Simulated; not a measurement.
## Li3PO4 (Pmn2_1) as a reference phase

Wanted: Li3PO4 (Pmn2_1) at rest, in the settings of the defect cells.

Main program and level: unnamed code; plane-wave PAW DFT, PBEsol; relaxation of a reference phase for chemical potentials; PAW set soft_1.

### Step 1. Set-up

It takes space group Pmn2_1 (No. 31, orthorhombic). Conventional cell: a = 6.057 Å, b = 5.202 Å, c = 4.813 Å, α = 90.00°, β = 90.00°, γ = 90.00°. Li has 4 O at 1.94 to 2.00 Å nearest. Nearest to Li lie 4 O at 1.90 to 1.95 Å. P has 4 O at 1.54 Å nearest. O has 1 P at 1.54 Å and 3 Li at 1.94 to 2.00 Å nearest. O has 1 P at 1.54 Å and 3 Li at 1.95 to 1.98 Å nearest. O has 1 P at 1.54 Å and 3 Li at 1.90 to 1.94 Å nearest. Farther neighbours and most contacts between anions are not listed.

### Step 2. Reference phase

Cell and atoms are relaxed together, until forces and stress fall under their thresholds.

File pbesol/input.yaml:

```yaml
crystal:
  lattice:
    - [6.0574668, 0.0, 0.0]
    - [0.0, 5.2019761, 0.0]
    - [0.0, 0.0, 4.8134113]
  atoms:
    - { symbol: Li, position: [0.0, 0.84213504, 0.50971606] }
    - { symbol: Li, position: [0.5, 0.15786496, 0.00971606] }
    - { symbol: Li, position: [0.25152566, 0.32771537, 0.50905824] }
    - { symbol: Li, position: [0.24847434, 0.67228463, 0.00905824] }
    - { symbol: Li, position: [0.75152566, 0.67228463, 0.00905824] }
    - { symbol: Li, position: [0.74847434, 0.32771537, 0.50905824] }
    - { symbol: P, position: [0.5, 0.82543738, 0.50098351] }
    - { symbol: P, position: [0.0, 0.17456262, 0.00098351] }
    - { symbol: O, position: [0.79129757, 0.31319798, 0.10794221] }
    - { symbol: O, position: [0.5, 0.10647078, 0.60306062] }
    - { symbol: O, position: [0.5, 0.81982067, 0.18114191] }
    - { symbol: O, position: [0.0, 0.18017933, 0.68114191] }
    - { symbol: O, position: [0.29129757, 0.68680202, 0.60794221] }
    - { symbol: O, position: [0.20870243, 0.31319798, 0.10794221] }
    - { symbol: O, position: [0.0, 0.89352922, 0.10306062] }
    - { symbol: O, position: [0.70870243, 0.68680202, 0.60794221] }
basis:
  ecutwfc: 420
  xc_grid: 2
hamiltonian:
  xc: pbesol
  pseudopotentials: { kind: paw, paw: { folder: soft_1 }, xc_functional: pbe }
kpoints:
  mp_grid: { grid: [5, 5, 6] }
scf:
  occupations: { method: fermi_dirac, width: 0.01 }
  max_iter: 150
output:
  forces: true
  stress: true
relax:
  f_tol: 0.01
  max_steps: 60
  cell: {}
checkpoint:
  write: "../pbesol.run"
  compress: false
  write_wavefunctions: false
  write_every: 100000
```

On the command line:

```sh
$ dft run input.yaml --threads 4 --pin off --max-ram 7536MiB --backend cpu --events-out ev --progress --plain --runs-dir out
```

Numbers of over 12 decimals in the logs are rounded to 6 here.

Log:

```text
[... repeated set-up lines and file paths are left out, and long positions are rounded to six places ...]
Engine: dft, aarch64-unknown-linux-gnu
Pseudopotentials: kind: paw
Pseudopotential: Li, paw, valence charge 3, recommended cutoff 420 eV (normal), soft_1/Li.paw
Pseudopotential: P, paw, valence charge 5, recommended cutoff 420 eV (normal), soft_1/P.paw
Pseudopotential: O, paw, valence charge 6, recommended cutoff 420 eV (normal), soft_1/O.paw
Functional definition: PBEsol
  exchange = pbesol_x
  correlation = pbesol_c
Crystal: 16 atoms, lattice volume = 151.674 Å³
Basis set: ecut = 420 eV, 2949 PW (Γ), exchange–correlation on 90×72×72 points (8 copies of the dense FFT grid, shifted against one another)
Bands: 54, of which v1, the nominal top of the filled ones, is band 38 counted from 1 (37 counted from 0)
Symmetry: 4 space group operations
Space group: Pmn21 (ITA 31), of the structure as read, at distance tolerance 5.3e-5 Å
k-points: 36 of 150 (time reversal used)
Non-local potential: Li, projectors of the file, l = 0: 3, l = 1: 2, l = 2: 1
Non-local potential: P, projectors of the file, l = 0: 2, l = 1: 2, l = 2: 1
Non-local potential: O, projectors of the file, l = 0: 2, l = 1: 2, l = 2: 1
PAW form: soft (Blöchl's): semilocal exchange-correlation on the pseudo side does not see the compensation charge
PAW frozen core: P, regenerated for the run's functional, and the local potential with it (the file was generated under x = pbe(κ = 0.804, μ = 0.219515), c = pbe(β = 0.066725))
PAW frozen core: O, regenerated for the run's functional, and the local potential with it (the file was generated under x = pbe(κ = 0.804, μ = 0.219515), c = pbe(β = 0.066725))
PAW one-centre angular grid: Li, 110 points (default); XC on 64 Gauss nodes
PAW one-centre angular grid: P, 110 points (default); XC on 64 Gauss nodes
PAW one-centre angular grid: O, 110 points (default); XC on 64 Gauss nodes
Initial density: superposition of atomic densities (chi_scale 0.1, normalization cell, long waves kept (reshape's long-wave potential 0.06 eV rms))
Initial wavefunctions: pseudopotential atomic-orbital guess
Functional: x = pbesol(κ = 0.804, μ = 0.123457), c = pbesol(β = 0.046)
SCF iter   1: F=—  HF=-7207.644875 eV  |F-HF|=—  |Δ(HF+E_count)|=         —  Δρ=1.01e-1  dr2=1.58e1  ethr=3.10e-3  ⟨swp⟩=7.0  Hψ=9377  notcnv=0  defer=46
preconditioner: auto → Resta (q_TF=auto, 2.432 Å⁻¹)  ε∞=2.9  [insulator: Δε(μ)=6.646 eV  Ē_g=17.383 eV  σ=0.010 eV  W_gap=1.00  n_scr=34 (ndim 8)  ℏωp=24.1 eV  f_vac=0.000  D(μ)=0.00/eV (n_scr^D=0)  ε∞_Penn≈2.9]
SCF iter   2: F=—  HF=-7203.870248 eV  |F-HF|=—  |Δ(HF+E_count)|=    3.77e0  Δρ=4.04e-2  dr2=1.53e0  ethr=3.10e-3  ⟨swp⟩=3.0  Hψ=3870  notcnv=0  defer=336
SCF iter   3: F=—  HF=-7203.696933 eV  |F-HF|=—  |Δ(HF+E_count)|=   1.73e-1  Δρ=1.78e-2  dr2=3.79e-1  ethr=2.01e-3  ⟨swp⟩=3.5  Hψ=2698  notcnv=0  defer=336
SCF iter   4: F=—  HF=-7203.688195 eV  |F-HF|=—  |Δ(HF+E_count)|=   8.74e-3  Δρ=2.63e-3  dr2=1.22e-2  ethr=4.99e-4  ⟨swp⟩=4.0  Hψ=3119  notcnv=0  defer=336
SCF iter   5: F=—  HF=-7203.696900 eV  |F-HF|=—  |Δ(HF+E_count)|=   8.70e-3  Δρ=8.85e-4  dr2=9.52e-4  ethr=1.61e-5  ⟨swp⟩=3.0  Hψ=2850  notcnv=0  defer=336
SCF iter   6: F=—  HF=-7203.697970 eV  |F-HF|=—  |Δ(HF+E_count)|=   1.07e-3  Δρ=8.25e-4  dr2=7.40e-4  ethr=1.25e-6  ⟨swp⟩=2.3  Hψ=3034  notcnv=0  defer=336
SCF iter   7: F=—  HF=-7203.697844 eV  |F-HF|=—  |Δ(HF+E_count)|=   1.26e-4  Δρ=7.45e-5  dr2=7.47e-6  ethr=9.74e-7  ⟨swp⟩=2.0  Hψ=2848  notcnv=0  defer=336
SCF iter   8: F=—  HF=-7203.697970 eV  |F-HF|=—  |Δ(HF+E_count)|=   1.26e-4  Δρ=1.89e-5  dr2=3.36e-7  ethr=9.83e-9  ⟨swp⟩=2.1  Hψ=3318  notcnv=0  defer=336
SCF iter   9: F=-7203.697970 eV  HF=-7203.697970 eV  |F-HF|=6.96e-9  |Δ(HF+E_count)|=   1.14e-7  Δρ=5.16e-6  dr2=3.65e-8  ethr=1.32e-10  ⟨swp⟩=5.0  Hψ=6196  notcnv=0
SCF 1 converged in 9 iterations: F = -7203.697970 eV  dr2 = 3.65e-8
  greatest PAW one-centre occupation: 1.000 electrons in one spin orbital (limit 2), on the Li atom at site 5 (counted from 0), in its partial waves of l = 0
relax step   1: F+E_penalty+E_count = -7203.69796999 eV  Δ(F+E_penalty+E_count) = +0.000e0 eV  max|allowed force component| = 4.810e-1 eV/Å  Δτ_max = 0.0000 Å  P = +2.999 GPa  Ω = 151.674 Å³  (9 SCF iters, dr2 threshold 1.00e-7 eV, accepted)
[... the SCF cycles and remarks between the steps are left out from here to the last step ...]
relax step   2: F+E_penalty+E_count = -7203.71597201 eV  Δ(F+E_penalty+E_count) = -1.800e-2 eV  max|allowed force component| = 2.685e-1 eV/Å  Δτ_max = 0.0037 Å  P = +1.681 GPa  Ω = 152.671 Å³  energy of the carried Pulay correction = -2.483e-3 eV  (5 SCF iters, dr2 threshold 1.60e-6 eV, accepted)
relax step   3: F+E_penalty+E_count = -7203.72236319 eV  Δ(F+E_penalty+E_count) = -6.391e-3 eV  max|allowed force component| = 1.374e-2 eV/Å  Δτ_max = 0.0050 Å  P = +0.044 GPa  Ω = 154.025 Å³  energy of the carried Pulay correction = -5.828e-3 eV  (6 SCF iters, dr2 threshold 1.60e-6 eV, accepted)
relax step   4: F+E_penalty+E_count = -7203.72236585 eV  Δ(F+E_penalty+E_count) = -2.652e-6 eV  max|allowed force component| = 1.094e-2 eV/Å  Δτ_max = 0.0012 Å  P = +0.030 GPa  Ω = 154.038 Å³  energy of the carried Pulay correction = -5.860e-3 eV  (5 SCF iters, dr2 threshold 1.18e-8 eV, accepted)
relax step   5: F+E_penalty+E_count = -7203.72230051 eV  Δ(F+E_penalty+E_count) = +6.533e-5 eV  max|allowed force component| = 6.113e-3 eV/Å  Δτ_max = 0.0008 Å  P = +0.002 GPa  Ω = 154.070 Å³  energy of the carried Pulay correction = -5.939e-3 eV  (5 SCF iters, dr2 threshold 7.47e-9 eV, accepted)
relax step   6: F+E_penalty+E_count = -7203.72878708 eV  Δ(F+E_penalty+E_count) = -6.487e-3 eV  max|allowed force component| = 6.063e-3 eV/Å  Δτ_max = 0.0000 Å  P = +0.085 GPa  Ω = 154.070 Å³  stress off target by 8.93e-2 GPa  SCF on the basis re-selected at this cell (its energy is not comparable with the rows above)  (6 SCF iters)
relax step   7: F+E_penalty+E_count = -7203.72837221 eV  Δ(F+E_penalty+E_count) = +4.149e-4 eV  max|allowed force component| = 2.411e-3 eV/Å  Δτ_max = 0.0007 Å  P = +0.000 GPa  Ω = 154.254 Å³  energy of the carried Pulay correction = -4.587e-4 eV  (6 SCF iters, dr2 threshold 2.00e-8 eV, accepted)
iter 1 solved again at ethr=1.42e-7 eV; its pass at ethr=3.10e-3 eV (dr2=1.08e-4 eV) is discarded
SCF iter   1: F=—  HF=-7203.728722 eV  |F-HF|=—  |Δ(HF+E_count)|=         —  Δρ=9.58e-6  dr2=2.19e-8  ethr=1.42e-7  ⟨swp⟩=5.9  Hψ=16508  notcnv=0
eigensolver tolerance schedule: the retry pair's looser diagonalisation over-reported the residual by 4929.69 of it (diagonalisation noise at 0.29 of the residual, at the tolerance the schedule requests for it); [...]
SCF iter   2: F=—  HF=-7203.728850 eV  |F-HF|=—  |Δ(HF+E_count)|=   1.28e-4  Δρ=4.46e-6  dr2=6.09e-9  ethr=2.88e-11  ⟨swp⟩=3.6  Hψ=4649  notcnv=0
SCF iter   3: F=—  HF=-7203.728850 eV  |F-HF|=—  |Δ(HF+E_count)|=   1.76e-8  Δρ=2.10e-6  dr2=9.75e-10  ethr=8.01e-12  ⟨swp⟩=2.4  Hψ=2836  notcnv=0
SCF iter   4: F=-7203.728850 eV  HF=-7203.728850 eV  |F-HF|=2.55e-11  |Δ(HF+E_count)|=   5.00e-9  Δρ=2.51e-7  dr2=6.68e-11  ethr=1.00e-12  ⟨swp⟩=3.0  Hψ=6932  notcnv=0
SCF 8 converged in 4 iterations: F = -7203.728850 eV  dr2 = 6.68e-11
relax step   8: F+E_penalty+E_count = -7203.72884967 eV  Δ(F+E_penalty+E_count) = -4.775e-4 eV  max|allowed force component| = 2.437e-3 eV/Å  Δτ_max = 0.0000 Å  P = +0.003 GPa  Ω = 154.254 Å³  stress off target by 7.11e-3 GPa  SCF on the basis re-selected at this cell (its energy is not comparable with the rows above)  (4 SCF iters)
basis re-selected at this cell: Δ(F+E_penalty+E_count) = -4.775e-4 eV, ΔP = +0.003 GPa vs the last step (what re-selecting the basis moved, of the pressure what is left beyond the Pulay correction that the steps carried, after the strain that the cell walked [...]
SCF converged after 4 iterations
Free energy (F): -7203.728850 eV
Harris-Foulkes:  -7203.728850 eV  (|F-HF|=2.55e-11)
Internal energy: -7203.728850 eV  (E = F + TS)
E sigma→0 (E₀):  -7203.728850 eV
Fermi energy:    6.042320 eV
--- Per-component energies (eV) ---
  E_band       = -671.486325
  E_kinetic    = 1624.374598
  E_local      = -4082.877687  (includes V_loc(G=0)·N_el)
  E_nonlocal   = 365.372060
  E_hartree    = 1409.955155
  E_xc         = -775.108046
  E_vxc        = -932.498882  (∫ρ·V_xc dr)
  E_paw        = -2481.508612  (= ΣΔE_a)
  E_vpaw       = -465.774879  (= ΣTr[D̂ρ^β])
  E_aug_tail   = 0.007879  (compensation charges beyond the density's cutoff)
  E_ewald      = -3264.318692
  E_core_change = 0.374496  (= ΣΔE_core)
  E_smearing   = -0.000000  (= −TS)
  E_closure    = -0.000000  (closes the sum)
  Σ components = -7203.728850   (vs F -7203.728850, Δ=0.00e0)
--- Forces (eV/Å), atoms counted from 1 ---
  atom   1  Li     0.00000000    -0.00052703    -0.00042592
  atom   2  Li     0.00000000     0.00052703    -0.00042592
  atom   3  Li     0.00075437    -0.00034727     0.00024999
  atom   4  Li    -0.00075437     0.00034727     0.00024999
  atom   5  Li     0.00075437     0.00034727     0.00024999
  atom   6  Li    -0.00075437    -0.00034727     0.00024999
  atom   7  P     -0.00000000    -0.00076169    -0.00096410
  atom   8  P      0.00000000     0.00076169    -0.00096410
  atom   9  O     -0.00243672     0.00105294     0.00096837
  atom  10  O      0.00000000     0.00214705     0.00041282
  atom  11  O      0.00000000     0.00018811    -0.00145848
  atom  12  O      0.00000000    -0.00018811    -0.00145848
  atom  13  O     -0.00243672    -0.00105294     0.00096837
  atom  14  O      0.00243672     0.00105294     0.00096837
  atom  15  O      0.00000000    -0.00214705     0.00041282
  atom  16  O      0.00243672    -0.00105294     0.00096837
  max |Σ_I F_I| component: 2.08e-6 eV/Å
--- Stress (GPa, compression-positive) ---
        0.005546       0.000000       0.000000
        0.000000       0.007111       0.000000
        0.000000       0.000000      -0.003663
  P = ⅓ Tr σ = 0.0030 GPa (0.030 kbar)
--- Relaxed structure (6 steps of the walk, 6 accepted, 2 SCFs on fresh bases) ---
  F+E_penalty+E_count = -7203.72884967 eV   max|allowed force component| = 2.437e-3 eV/Å   (the final SCF, on the basis selected at the relaxed cell)
  cell:  # Å, volume = 154.2545 Å³
    - [6.095743, -1.600069776472432e-18, -4.087852072067303e-18]
    - [-1.3740933314800725e-18, 5.226730, 0]
    - [-3.248307255504425e-18, 0, 4.841513]
  atoms:
    - { symbol: Li, position: [0, 0.842948, 0.509977] }
    - { symbol: Li, position: [0.5, 0.157052, 0.009977] }
    - { symbol: Li, position: [0.252798, 0.326908, 0.509067] }
    - { symbol: Li, position: [0.247202, 0.673092, 0.009067] }
    - { symbol: Li, position: [0.752798, 0.673092, 0.009067] }
    - { symbol: Li, position: [0.747202, 0.326908, 0.509067] }
    - { symbol: P, position: [0.5, 0.825180, 0.501232] }
    - { symbol: P, position: [0, 0.174820, 0.001232] }
    - { symbol: O, position: [0.790967, 0.314124, 0.107705] }
    - { symbol: O, position: [0.5, 0.106961, 0.603374] }
    - { symbol: O, position: [0.5, 0.819688, 0.180774] }
    - { symbol: O, position: [0, 0.180312, 0.680774] }
    - { symbol: O, position: [0.290967, 0.685876, 0.607705] }
    - { symbol: O, position: [0.209033, 0.314124, 0.107705] }
    - { symbol: O, position: [0, 0.893039, 0.103374] }
    - { symbol: O, position: [0.709033, 0.685876, 0.607705] }
```

Wall time 67 s (4 threads of Arm Neoverse V1, shared host); peak memory 0.59 GiB.

Step by step:

| step | energy less that of the first step (eV) | largest force component (eV/Å) | pressure (GPa) | volume (Å³) |
| --- | --- | --- | --- | --- |
| 1 | 0.0000 | 0.4810 | 3.00 | 151.67 |
| 2 | -0.0180 | 0.2685 | 1.68 | 152.67 |
| 3 | -0.0244 | 0.0137 | 0.04 | 154.03 |
| 4 | -0.0244 | 0.0109 | 0.03 | 154.04 |
| 5 | -0.0243 | 0.0061 | 0.00 | 154.07 |
| 6 | -0.0308 | 0.0061 | 0.09 | 154.07 |
| 7 | -0.0304 | 0.0024 | 0.00 | 154.25 |
| 8* | -0.0309 | 0.0024 | 0.00 | 154.25 |

Relaxation steps marked * repeat the geometry before them on a plane-wave basis chosen anew for their cell, so energy and pressure can jump there. The log counts 2 steps on a newly chosen plane-wave basis, not all of them marked here; energy and pressure can jump at such steps.

The run keeps the 4 symmetry operations that it works with, so distortions that break them were not tested.

| conventional cell, symmetrised | before | after | change |
| --- | --- | --- | --- |
| a (Å) | 6.057 | 6.096 | +0.6 % |
| b (Å) | 5.202 | 5.227 | +0.5 % |
| c (Å) | 4.813 | 4.842 | +0.6 % |
| volume (Å³/atom) | 9.48 | 9.64 | +1.7 % |

The relaxed structure:

```xyz
16
Lattice="6.0957 0.0000 0.0000 0.0000 5.2267 0.0000 0.0000 0.0000 4.8415" Properties=species:S:1:pos:R:3 pbc="T T T"
Li    0.0000    4.4059    2.4691
Li    3.0479    0.8209    0.0483
Li    1.5410    1.7087    2.4647
Li    1.5069    3.5181    0.0439
Li    4.5889    3.5181    0.0439
Li    4.5548    1.7087    2.4647
P     3.0479    4.3130    2.4267
P     0.0000    0.9137    0.0060
O     4.8215    1.6418    0.5215
O     3.0479    0.5591    2.9212
O     3.0479    4.2843    0.8752
O     0.0000    0.9424    3.2960
O     1.7737    3.5849    2.9422
O     1.2742    1.6418    0.5215
O     0.0000    4.6677    0.5005
O     4.3221    3.5849    2.9422
```

This step gave:

| Property | Result |
| --- | --- |
| energy per atom on the program's zero | -450.2331 eV |

The relaxation ends with a largest force component of 0.0024 eV/Å and a pressure of 0.00 GPa.

### Step 3. Outcome

- formation energy from Li (bcc), P (black phosphorus) and O (O2 molecule): -2.459 eV/atom
- volume per atom, start and end: 9.48 and 9.64 Å³
- cell vectors at the end, lengths: 6.096, 5.227, 4.842 Å

In words: The cell grew by 1.7 % in volume. From the first step to the last the energy fell by 0.031 eV, across changes of basis, and the largest move was 0.009 Å (Li4 and 3 other atoms alike). The energy per atom is on the program's own zero and has a meaning only in differences between runs alike.

[Logs are printed without paths, hosts, clocks, repeated set-up lines and the standing remarks that a program may print on its own settings, such as how far it seeks lower states.]

[Elemental Th, Pa, Ac and Ra were run at their measured lattice, without relaxation.]

[Hosts, paths, dates, database ids (printed as entryN), source tags and the programs' standing remarks are cut or masked in the printed files.]
